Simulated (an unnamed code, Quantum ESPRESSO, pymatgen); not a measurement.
# How much do settings and programs move the PBEsol cell of Mo3Os?, part 2 of 2

The experiment: a structure determination of Mo3Os (Journal of Low Temperature Physics 57 529 1984; from the Crystallography Open Database) gives coordinates of symmetry Pm-3n and, in the standard setting, a = 4.9680 Å; the temperature isn't stated. Of 1 other database entry left by a screen for date, conditions and known doubts (one for each paper, copies merged, outliers from papers on other subjects dropped), 1 agrees within 0.3 % on the edges; its volume differs by +0.1 %. The calculations give a static lattice, without the thermal and zero-point expansion that the measured cell holds, so a cell somewhat smaller than measured can be the better one. Before PBEsol is judged against this, how far do numerical settings and the program move its result?

Plane-wave DFT relaxations.

So far. Step 4 (PBEsol, k-mesh 9×9×9): PBEsol, k-mesh 9×9×9: volume error -1.5 %, against -1.5 % for PBEsol; the edges move by 0.01 % at most. Step 5 (PBEsol, norm-conserving): PBEsol, norm-conserving: volume error -1.5 %, against -1.5 % for PBEsol; the edges move by 0.02 % at most.

## (6) PBEsol, smearing 0.01 eV

Level of this step: DFT, PBEsol, plane waves, PAW files of the set soft_1, scalar-relativistic, no spin, cell and ions relaxed at zero pressure, no thermal or zero-point expansion; PAW set soft_1 (unnamed code).

This run takes the base input with another smearing width, since occupation smearing acts like an electronic temperature.

Input file input.yaml:

```yaml
crystal:
  lattice:
    - [4.968, 0.0, 0.0]
    - [0.0, 4.968, 0.0]
    - [0.0, 0.0, 4.968]
  atoms:
    - { symbol: Mo, position: [0.25, 0.0, 0.5] }
    - { symbol: Mo, position: [0.5, 0.75, 0.0] }
    - { symbol: Mo, position: [0.75, 0.0, 0.5] }
    - { symbol: Mo, position: [0.5, 0.25, 0.0] }
    - { symbol: Mo, position: [0.0, 0.5, 0.75] }
    - { symbol: Mo, position: [0.0, 0.5, 0.25] }
    - { symbol: Os, position: [0.0, 0.0, 0.0] }
    - { symbol: Os, position: [0.5, 0.5, 0.5] }
kpoints:
  mp_grid: { grid: [7, 7, 7] }
scf:
  occupations: { method: fermi_dirac, width: 0.01 }
hamiltonian:
  xc: pbesol
  pseudopotentials: { kind: paw, paw: { folder: soft_1 }, xc_functional: pbe }
relax:
  f_tol: 0.01
  max_steps: 60
  cell: { stress_tol: 0.02 }
output:
  forces: true
  stress: true
```

On the command line:

```sh
$ dft run input.yaml --threads 4 --pin off --max-ram 16384MiB --backend cpu --events-out ev --progress --plain --runs-dir out
```

Numbers of over 12 decimals in the logs are rounded to 6 here.

The program printed:

```text
[...]
Crystal: 8 atoms, lattice volume = 122.615 Å³
Basis set: ecut = 420 eV, 2373 PW (Γ), exchange–correlation on 72×72×72 points (8 copies of the dense FFT grid, shifted against one another)
Bands: 70, of which v1, the nominal top of the filled ones, is band 58 counted from 1 (57 counted from 0)
Symmetry: 48 space group operations
[...]
k-points: 20 of 343
[...]
cell:  # Å, volume = 120.6990 Å³
    - [4.941983, 0, 0]
    - [0, 4.941983, 0]
    - [0, 0, 4.941983]
  atoms:
    - { symbol: Mo, position: [0.25, 0, 0.5] }
    - { symbol: Mo, position: [0.5, 0.750000, 0] }
    - { symbol: Mo, position: [0.750000, 0, 0.5] }
    - { symbol: Mo, position: [0.5, 0.25, 0] }
    - { symbol: Mo, position: [0, 0.5, 0.750000] }
    - { symbol: Mo, position: [0, 0.5, 0.25] }
    - { symbol: Os, position: [0, 0, 0] }
    - { symbol: Os, position: [0.5, 0.5, 0.5] }
[key lines of the parts left out:]
SCF converged after 9 iterations
Free energy (F): -51889.635299 eV
Fermi energy:    22.239543 eV
P = ⅓ Tr σ = 0.0094 GPa (0.094 kbar)
```

Run time: 15 s. Hardware: 4 threads of Arm Neoverse V1, shared host; peak memory 0.61 GiB; 57 s of CPU time.

Conventional cell: a = 4.9420 Å (-0.52 %); volume 15.087 Å³ an atom.

PBEsol, smearing 0.01 eV: volume error -1.6 %, against -1.5 % for PBEsol; the edges move by 0.01 % at most.

## (7) PBEsol (QE, PseudoDojo)

Another program, Quantum ESPRESSO, with other potentials tests how much of the PBEsol result belongs to the implementation.

Input file pw.in:

```
&control
  calculation = 'vc-relax'
  pseudo_dir = './'
  outdir = './tmp'
  disk_io = 'none'
  tstress = .true.
  tprnfor = .true.
  forc_conv_thr = 3.89e-04
  etot_conv_thr = 1.0e-4
  nstep = 60
/
&system
  ibrav = 0
  nat = 8
  ntyp = 2
  ecutwfc = 84
  ecutrho = 336
  occupations = 'smearing'
  smearing = 'fd'
  degauss = 0.00367
/
&electrons
  conv_thr = 4.0e-08
  mixing_beta = 0.4
  electron_maxstep = 120
/
&ions
/
&cell
  press_conv_thr = 0.15
/
ATOMIC_SPECIES
  Mo 95.950 Mo.upf
  Os 190.230 Os.upf
CELL_PARAMETERS angstrom
  4.96800000 0.00000000 0.00000000
  0.00000000 4.96800000 0.00000000
  0.00000000 0.00000000 4.96800000
ATOMIC_POSITIONS crystal
  Mo 0.25000000 0.00000000 0.50000000
  Mo 0.50000000 0.75000000 0.00000000
  Mo 0.75000000 0.00000000 0.50000000
  Mo 0.50000000 0.25000000 0.00000000
  Mo 0.00000000 0.50000000 0.75000000
  Mo 0.00000000 0.50000000 0.25000000
  Os 0.00000000 0.00000000 0.00000000
  Os 0.50000000 0.50000000 0.50000000
K_POINTS automatic
  7 7 7 0 0 0
```

On the command line:

```sh
$ OMP_NUM_THREADS=1 mpirun -n 4 pw.x -nk 4 -in pw.in > pw.x.log
```

The program printed:

```text
Program PWSCF v.7.5 starts

     This program is part of the open-source Quantum ESPRESSO suite
     for quantum simulation of materials; please cite
         "P. Giannozzi et al., J. Phys.:Condens. Matter 21 395502 (2009);
         "P. Giannozzi et al., J. Phys.:Condens. Matter 29 465901 (2017);
         "P. Giannozzi et al., J. Chem. Phys. 152 154105 (2020);
          URL
     in publications or presentations arising from this work. More details at

[...]
0.00000000  -0.00000008   0.00000000            0.00       -0.01        0.00
   0.00000000   0.00000000  -0.00000008            0.00        0.00       -0.01

     Message from routine punch:
     Nothing written, as per user request (disk_io='none')

     [... timings left out ...]
=------------------------------------------------------------------------------=
   JOB DONE.
=------------------------------------------------------------------------------=
[key lines of the parts left out:]
!    total energy              =   -1247.96850170 Ry
the Fermi energy is    22.4626 ev
convergence has been achieved in  14 iterations
```

Conventional cell: a = 4.9438 Å (-0.49 %); volume 15.104 Å³ an atom.

PBEsol (QE, PseudoDojo): volume error -1.5 %, against -1.5 % for PBEsol; the edges move by 0.03 % at most.

## (8) PBEsol (QE, GBRV)

Another program, Quantum ESPRESSO, with other potentials tests how much of the PBEsol result belongs to the implementation.

Edit pw.in of step 7 so:

```diff
@@ -15,4 +15,4 @@
   ntyp = 2
-  ecutwfc = 84
-  ecutrho = 336
+  ecutwfc = 40
+  ecutrho = 240
   occupations = 'smearing'
@@ -32,4 +32,4 @@
 ATOMIC_SPECIES
-  Mo 95.950 Mo.upf
-  Os 190.230 Os.upf
+  Mo 95.950 mo_pbesol_v1.uspp.F.UPF
+  Os 190.230 os_pbesol_v1.2.uspp.F.UPF
 CELL_PARAMETERS angstrom
```

The program printed:

```text
[banner, memory and clock lines left out]
Program PWSCF v.7.5 starts

          URL

     Message from routine setup:
     using ibrav=0 with symmetry is DISCOURAGED, use correct ibrav instead

     G-vector sticks info

     bravais-lattice index     =            0
     lattice parameter (alat)  =       9.3882  a.u.
     unit-cell volume          =     827.4492 (a.u.)^3
     number of atoms/cell      =            8
[...]
Computing stress (Cartesian axis) and pressure

     negative rho (up, down):  2.601E-01 0.000E+00
          total   stress  (Ry/bohr**3)                   (kbar)     P=        0.31
[...]
0.00000000   0.00000211   0.00000000            0.00        0.31        0.00
   0.00000000   0.00000000   0.00000211            0.00        0.00        0.31

     Message from routine punch:
     Nothing written, as per user request (disk_io='none')

     [... timings left out ...]
[key lines of the parts left out:]
!    total energy              =   -1233.18078666 Ry
the Fermi energy is    22.5747 ev
convergence has been achieved in  15 iterations
```

Conventional cell: a = 4.9394 Å (-0.58 %); volume 15.063 Å³ an atom.

PBEsol (QE, GBRV): volume error -1.7 %, against -1.5 % for PBEsol; the edges move by 0.06 % at most.

## (9) All runs together

```
                     run  Δa (%)  ΔV (%)  wall time
                  PBEsol   -0.52    -1.5       18 s
   PBEsol, cutoff 600 eV   -0.52    -1.5       23 s
    PBEsol, k-mesh 9×9×9   -0.50    -1.5       25 s
 PBEsol, norm-conserving   -0.49    -1.5       53 s
PBEsol, smearing 0.01 eV   -0.52    -1.6       15 s
 PBEsol (QE, PseudoDojo)   -0.49    -1.5          -
       PBEsol (QE, GBRV)   -0.58    -1.7          -
```

The unnamed code times are on 4 threads of Arm Neoverse V1, shared host.

## (10) Summary of results

| Item | Value |
| --- | --- |
| measured volume | 15.327 Å³ an atom |
| PBEsol, base settings | 15.091 Å³ an atom (-1.5 %) |
| range over the runs of the table | -1.7 to -1.5 % |

Among the runs of the table, settings and programs move the PBEsol volume by 0.2 points at most (PBEsol (QE, GBRV)) and single edges by 0.06 %, against a volume error of -1.5 % in the base run. A denser mesh and a higher cutoff move no edge by more than 0.02 %. Across programs and their potentials the volume differs by +0.1 points (PBEsol (QE, PseudoDojo)) and -0.2 points (PBEsol (QE, GBRV)); their own cutoffs and meshes weren't tested, so this compares set-ups and not programs. Thermal and zero-point motion add to the measured volume, from a few tenths of a percent in stiff or open networks to a few percent in soft salts, soft metals and crystals of the lightest elements. A static lattice lacks it, so the fair target lies below the measured volume, by an amount that wasn't calculated. No run shown here has spin-orbit coupling, which can matter for elements this heavy. The series held 16 more runs that this account leaves out, of which 6 used unsound settings on purpose. Their results may lie outside the ranges given here.

[Logs are printed without paths, hosts, clocks, repeated set-up lines and the standing remarks that a program may print on its own settings, such as how far it seeks lower states.]

[Hosts, paths, dates, database ids (printed as entryN), source tags and the programs' standing remarks are cut or masked in the printed files.]

[Quantum ESPRESSO's closing line is left out.]
